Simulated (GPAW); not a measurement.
# Dielectric function and optical constants of AlP, part 2 of 2

Wanted: where AlP starts to absorb, how strongly, and its refractive index. The cell comes from an older database entry, whose edges can differ from later determinations, mostly by under a per cent.

GPAW 26.7.0; DFT, PBE, plane-wave PAW (GPAW data sets), scalar-relativistic, RPA, optical limit.

So far. Step 2 (Ground state): There is a gap, 1.70 eV on this mesh (points off the mesh can give less), so no carriers' term is needed.

The database entry behind the starting cell differs from later determinations by our own check (0.1 to 0.3 % short, probably kX units), so it need not match the best structure at ambient conditions.

## 4. Dielectric function, RPA

Local fields let the induced charge screen the field inside the cell, which as a rule lowers ε, most along directions where the density is uneven.

This step: DFT, PBE, plane-wave PAW (GPAW data sets), scalar-relativistic, RPA, optical limit (GPAW 26.7.0).

Contents of df.py:

```python
from gpaw.response.df import DielectricFunction

df = DielectricFunction('full.gpw', frequencies={'type': 'nonlinear', 'domega0': 0.03, 'omega2': 8},
                        ecut=60,
                        eta=0.15,
                        nbands=26,
                        txt='df.txt')
for direction in ['x']:
    df.get_dielectric_function(xc='RPA', direction=direction, filename=f'df_{direction}.csv')
```

On the command line:

```sh
> OMP_NUM_THREADS=1 python df.py
```

Numbers of over 12 decimals in the logs are rounded to 6 here.

The program printed:

```text
Using integrator: PointIntegrator
NonLinearFrequencyDescriptor(from 0.000 to 45.181 eV, 452 points)
Nonperiodic BCs:  [False False False]
Using integrator: PointIntegrator
NonLinearFrequencyDescriptor(from 0.000 to 45.181 eV, 452 points)
Nonperiodic BCs:  [False False False]

Calculating chi0 body with:
    Ground state adapter containing:
    Number of spins: 1
    Number of kpoints: 1331
    Number of irreducible kpoints: 56
    Number of completely occupied states: 4
    Number of partially occupied states: 4

    Linear response parametrization:
    q_c: [0.0, 0.0, 0.0]
    Number of frequency points: 452
    Planewave cutoff: 60.0
    Number of bands: 26
    Number of planewaves: 51
    Broadening (eta): 0.15

Integrating chi0 body.

Symmetries of q_c:
    Direct symmetries (Uq -> q): 24
    Indirect symmetries (TUq -> q): 24
In total 48 allowed symmetries.

56 groups of equivalent kpoints. 95.792637% reduction.

Integral kind: spectral function

Calculating chi0 optical extensions with:
    Ground state adapter containing:
    Number of spins: 1
    Number of kpoints: 1331
    Number of irreducible kpoints: 56
    Number of completely occupied states: 4
    Number of partially occupied states: 4

    Linear response parametrization:
    Number of frequency points: 452
    Planewave cutoff: 60.0
    Number of bands: 26
    Number of planewaves: 51
    Broadening (eta): 0.15
Integrating chi0 head and wings.

Symmetries of q_c:
    Direct symmetries (Uq -> q): 24
    Indirect symmetries (TUq -> q): 24
In total 48 allowed symmetries.

56 groups of equivalent kpoints. 95.792637% reduction.

Integral kind: spectral function wings
```

Run time: 3.3 s. Hardware: 1 thread of Arm Neoverse V2, shared host; peak memory 0.25 GiB.

Read-outs, printed or worked out from the files:

```
electronic dielectric constant ε∞, mean over x, y and z (by symmetry where fewer were run) : 7.527
main peak of Im epsilon, first axis                                                        : 4.522 eV
centre of weight of the strongest loss peak in the window                                  : 16.71 eV
```

Some rows of df_x.csv (energy; Re and Im without local fields; Re and Im with them):

```text
0.000000, 8.661522, -0.000000, 7.526452, -0.000000
0.555532, 8.762668, 0.055701, 7.608441, 0.045135
1.143969, 9.112573, 0.127011, 7.891729, 0.102726
1.768324, 9.852704, 0.240904, 8.489357, 0.194177
2.431988, 11.364351, 0.485252, 9.704689, 0.389227
3.138794, 15.133508, 1.473327, 12.721270, 1.186866
3.893091, 20.658900, 11.922612, 16.601539, 9.225669
4.699832, 1.744847, 20.809089, 2.812164, 17.067714
5.564682, -3.473653, 16.647343, -0.294549, 13.118925
6.494155, -6.171604, 7.306101, -3.960358, 6.961367
7.495775, -4.079362, 4.717030, -2.668857, 4.626601
8.578281, -3.263054, 2.164047, -2.486614, 2.463143
9.751884, -2.007228, 1.253360, -1.646874, 1.412033
11.028587, -1.465363, 0.799496, -1.258480, 1.084587
12.422601, -0.934700, 0.484144, -0.796185, 0.706628
13.950874, -0.410915, 0.384930, -0.278979, 0.474676
15.633783, -0.119343, 0.225261, -0.023663, 0.278023
17.496047, 0.063595, 0.143089, 0.111571, 0.290491
19.567954, 0.278184, 0.086218, 0.278828, 0.189095
```

Values under the direct gap are tails of Lorentzian lines. The Im ε, E ∥ x by photon energy; read off at these points:

photon energy (eV), Im ε, E ∥ x and a bar:
```
     0.00        0.0 
     0.50        0.0 
     1.00        0.1 
     1.50        0.1 
     2.00        0.2 
     2.50        0.4 #
     3.00        0.9 #
     3.50        3.6 #####
     4.00       11.1 #################
     4.50       20.2 ##############################
     5.00       15.8 ########################
     5.50       12.1 ##################
     5.66       14.2 #####################
     6.00        8.0 ############
     6.50        6.9 ##########
     7.00        4.6 #######
     7.50        4.6 #######
     8.00        4.1 ######
     8.50        2.6 ####
     9.00        2.3 ###
     9.50        2.1 ###
    10.00        1.7 ##
    10.50        1.6 ##
    11.00        1.1 ##
    11.50        0.9 #
    12.00        0.9 #
    12.50        0.7 #
    13.00        0.5 #
    13.50        0.4 #
    14.00        0.5 #
    14.50        0.4 #
    15.00        0.4 #
    15.50        0.3 
    16.00        0.3 
    16.50        0.3 
    17.00        0.4 #
    17.50        0.3 
    18.00        0.3 
    18.50        0.2 
    19.00        0.2 
    19.50        0.2 
    20.00        0.1 
    20.50        0.1 
    21.00        0.1 
    21.50        0.1
```

The Re ε, E ∥ x by photon energy:

photon energy (eV), Re ε, E ∥ x and a bar from the least value:
```
        0        7.5 #################
        1        7.8 #################
        2        8.8 ###################
        3       11.9 #######################
        4       17.2 ##############################
        5       -0.2 #######
        6       -5.2 
        7       -2.7 ###
        8       -3.0 ###
        9       -1.7 #####
       10       -1.3 #####
       11       -1.3 #####
       12       -0.9 ######
       13       -0.6 ######
       14       -0.3 #######
       15       -0.2 #######
       16        0.1 #######
       17        0.1 #######
       18        0.1 #######
       19        0.3 #######
       20        0.3 #######
       21        0.4 ########
```

Values under the direct gap are tails of Lorentzian lines. Table of Im ε, E ∥ x by photon energy; read off at these points:

| photon energy (eV) | without local fields | with local fields |
| --- | --- | --- |
| 0.0 | 0 | 0 |
| 1.0 | 0.108 | 0.0870 |
| 2.0 | 0.304 | 0.245 |
| 3.0 | 1.10 | 0.883 |
| 4.0 | 14.8 | 11.1 |
| 4.5 | 26.0 | 20.2 |
| 5.0 | 18.9 | 15.8 |
| 5.6 | 16.7 | 13.7 |
| 6.0 | 8.49 | 8.04 |
| 7.0 | 5.03 | 4.57 |
| 8.0 | 3.59 | 4.13 |
| 9.0 | 2.21 | 2.27 |
| 10.0 | 1.54 | 1.66 |
| 11.0 | 0.801 | 1.09 |
| 12.0 | 0.621 | 0.905 |
| 13.0 | 0.362 | 0.508 |
| 14.0 | 0.386 | 0.487 |
| 15.0 | 0.265 | 0.362 |
| 16.0 | 0.237 | 0.311 |
| 17.0 | 0.192 | 0.351 |
| 18.0 | 0.108 | 0.250 |
| 19.0 | 0.0991 | 0.199 |
| 20.0 | 0.0686 | 0.143 |
| 21.0 | 0.0653 | 0.119 |

The refractive index n and extinction k by photon energy:

| photon energy (eV) | n | k |
| --- | --- | --- |
| 0 | 2.74 | 0 |
| 1 | 2.79 | 0.0156 |
| 2 | 2.97 | 0.0412 |
| 3 | 3.44 | 0.128 |
| 4 | 4.35 | 1.28 |
| 5 | 2.80 | 2.83 |
| 6 | 1.48 | 2.72 |
| 7 | 1.14 | 2.00 |
| 8 | 1.02 | 2.02 |
| 9 | 0.750 | 1.51 |
| 10 | 0.641 | 1.30 |
| 11 | 0.450 | 1.22 |
| 12 | 0.426 | 1.06 |
| 13 | 0.298 | 0.852 |
| 14 | 0.375 | 0.650 |
| 15 | 0.348 | 0.521 |
| 16 | 0.431 | 0.361 |
| 17 | 0.493 | 0.355 |
| 18 | 0.459 | 0.273 |
| 19 | 0.554 | 0.179 |
| 20 | 0.568 | 0.126 |
| 21 | 0.641 | 0.0929 |

The loss function −Im 1/ε at q → 0, E ∥ x has structure finer than the step of the table below, so its rows give means over 0.5 eV, whole bins alone (the curve runs from 0 to 21.9 eV). Peaks (eV: height): 15.63: 3.57, 18.05: 3.14.

Values under the direct gap are tails of Lorentzian lines. Table of loss function −Im 1/ε at q → 0, E ∥ x by energy loss; means over each step:

energy loss (eV), loss function −Im 1/ε at q → 0, E ∥ x and a bar:
```
      0.5       0.00 
      1.0       0.00 
      1.5       0.00 
      2.0       0.00 
      2.5       0.00 
      3.0       0.01 
      3.5       0.01 
      4.0       0.03 
      4.5       0.05 
      5.0       0.06 #
      5.5       0.08 #
      6.0       0.09 #
      6.5       0.12 #
      7.0       0.16 ##
      7.5       0.17 ##
      8.0       0.16 ##
      8.5       0.20 ##
      9.0       0.27 ###
      9.5       0.25 ##
     10.0       0.36 ###
     10.5       0.30 ###
     11.0       0.39 ####
     11.5       0.45 ####
     12.0       0.54 #####
     12.5       0.63 ######
     13.0       0.77 #######
     13.5       1.12 ###########
     14.0       1.51 ##############
     14.5       1.72 ################
     15.0       2.33 ######################
     15.5       3.18 ##############################
     16.0       3.11 #############################
     16.5       2.89 ###########################
     17.0       2.62 #########################
     17.5       2.94 ############################
     18.0       3.02 #############################
     18.5       2.38 ######################
     19.0       1.76 #################
     19.5       1.68 ################
     20.0       1.27 ############
     20.5       0.88 ########
     21.0       0.69 ######
     21.5       0.60 ######
```

At chosen wavelengths:

| wavelength (nm) | n | k | R (%) | 1/α |
| --- | --- | --- | --- | --- |
| 1064 | 2.81 | 0.019 | 22.6 | 4.5 µm |
| 800 | 2.87 | 0.027 | 23.4 | 2.3 µm |
| 405 | 3.50 | 0.143 | 30.9 | 226 nm |
| 365 | 3.87 | 0.319 | 35.0 | 91 nm |
| 308 | 4.38 | 1.345 | 43.0 | 18 nm |
| 248 | 2.80 | 2.828 | 50.1 | 7.0 nm |
| 193 | 1.49 | 2.386 | 49.9 | 6.4 nm |

Below the direct gap, k and the depth come from the tails of the Lorentzian lines, not from transitions.

Rows near the edge hang on the gap, which this functional as a rule makes too small, and phonon-assisted absorption is left out.

## 5. Outcome

| Item | Value |
| --- | --- |
| electronic dielectric constant ε∞, mean over x, y and z (by symmetry where fewer were run) (RPA) | 7.53 |
| main peak of Im epsilon, first axis | 4.52 eV |
| centre of weight of the strongest loss peak in the window, first axis | 16.7 eV |

**Reading.** At this level (PBE, RPA) AlP has ε∞ = 7.53 and n = 2.77 at 1550 nm, and Im ε peaks at 4.5 eV. On the mesh the gap is 1.62 eV and the least direct gap 3.34 eV, so on this mesh the band edges lie at different points. Local fields change the static value along x from 8.66 to 7.53 (-13 %). Distinct maxima of Im ε, read by a parabola through the highest points, lie at 4.52 eV (20) and 5.66 eV (14). Excitons and phonon-assisted transitions are missing; PBE gaps are as a rule too small, which pulls the onset down and ε∞ up. The sum runs over mesh points, so small or evenly spaced maxima can still be ripples of the mesh.

[Machine, clock and banner lines and Python warnings are left out of the logs.]

[Logs are printed without paths, hosts, clocks, repeated set-up lines and the standing remarks that a program may print on its own settings, such as how far it seeks lower states.]

[Hosts, paths, dates, database ids (printed as entryN), source tags and the programs' standing remarks are cut or masked in the printed files.]
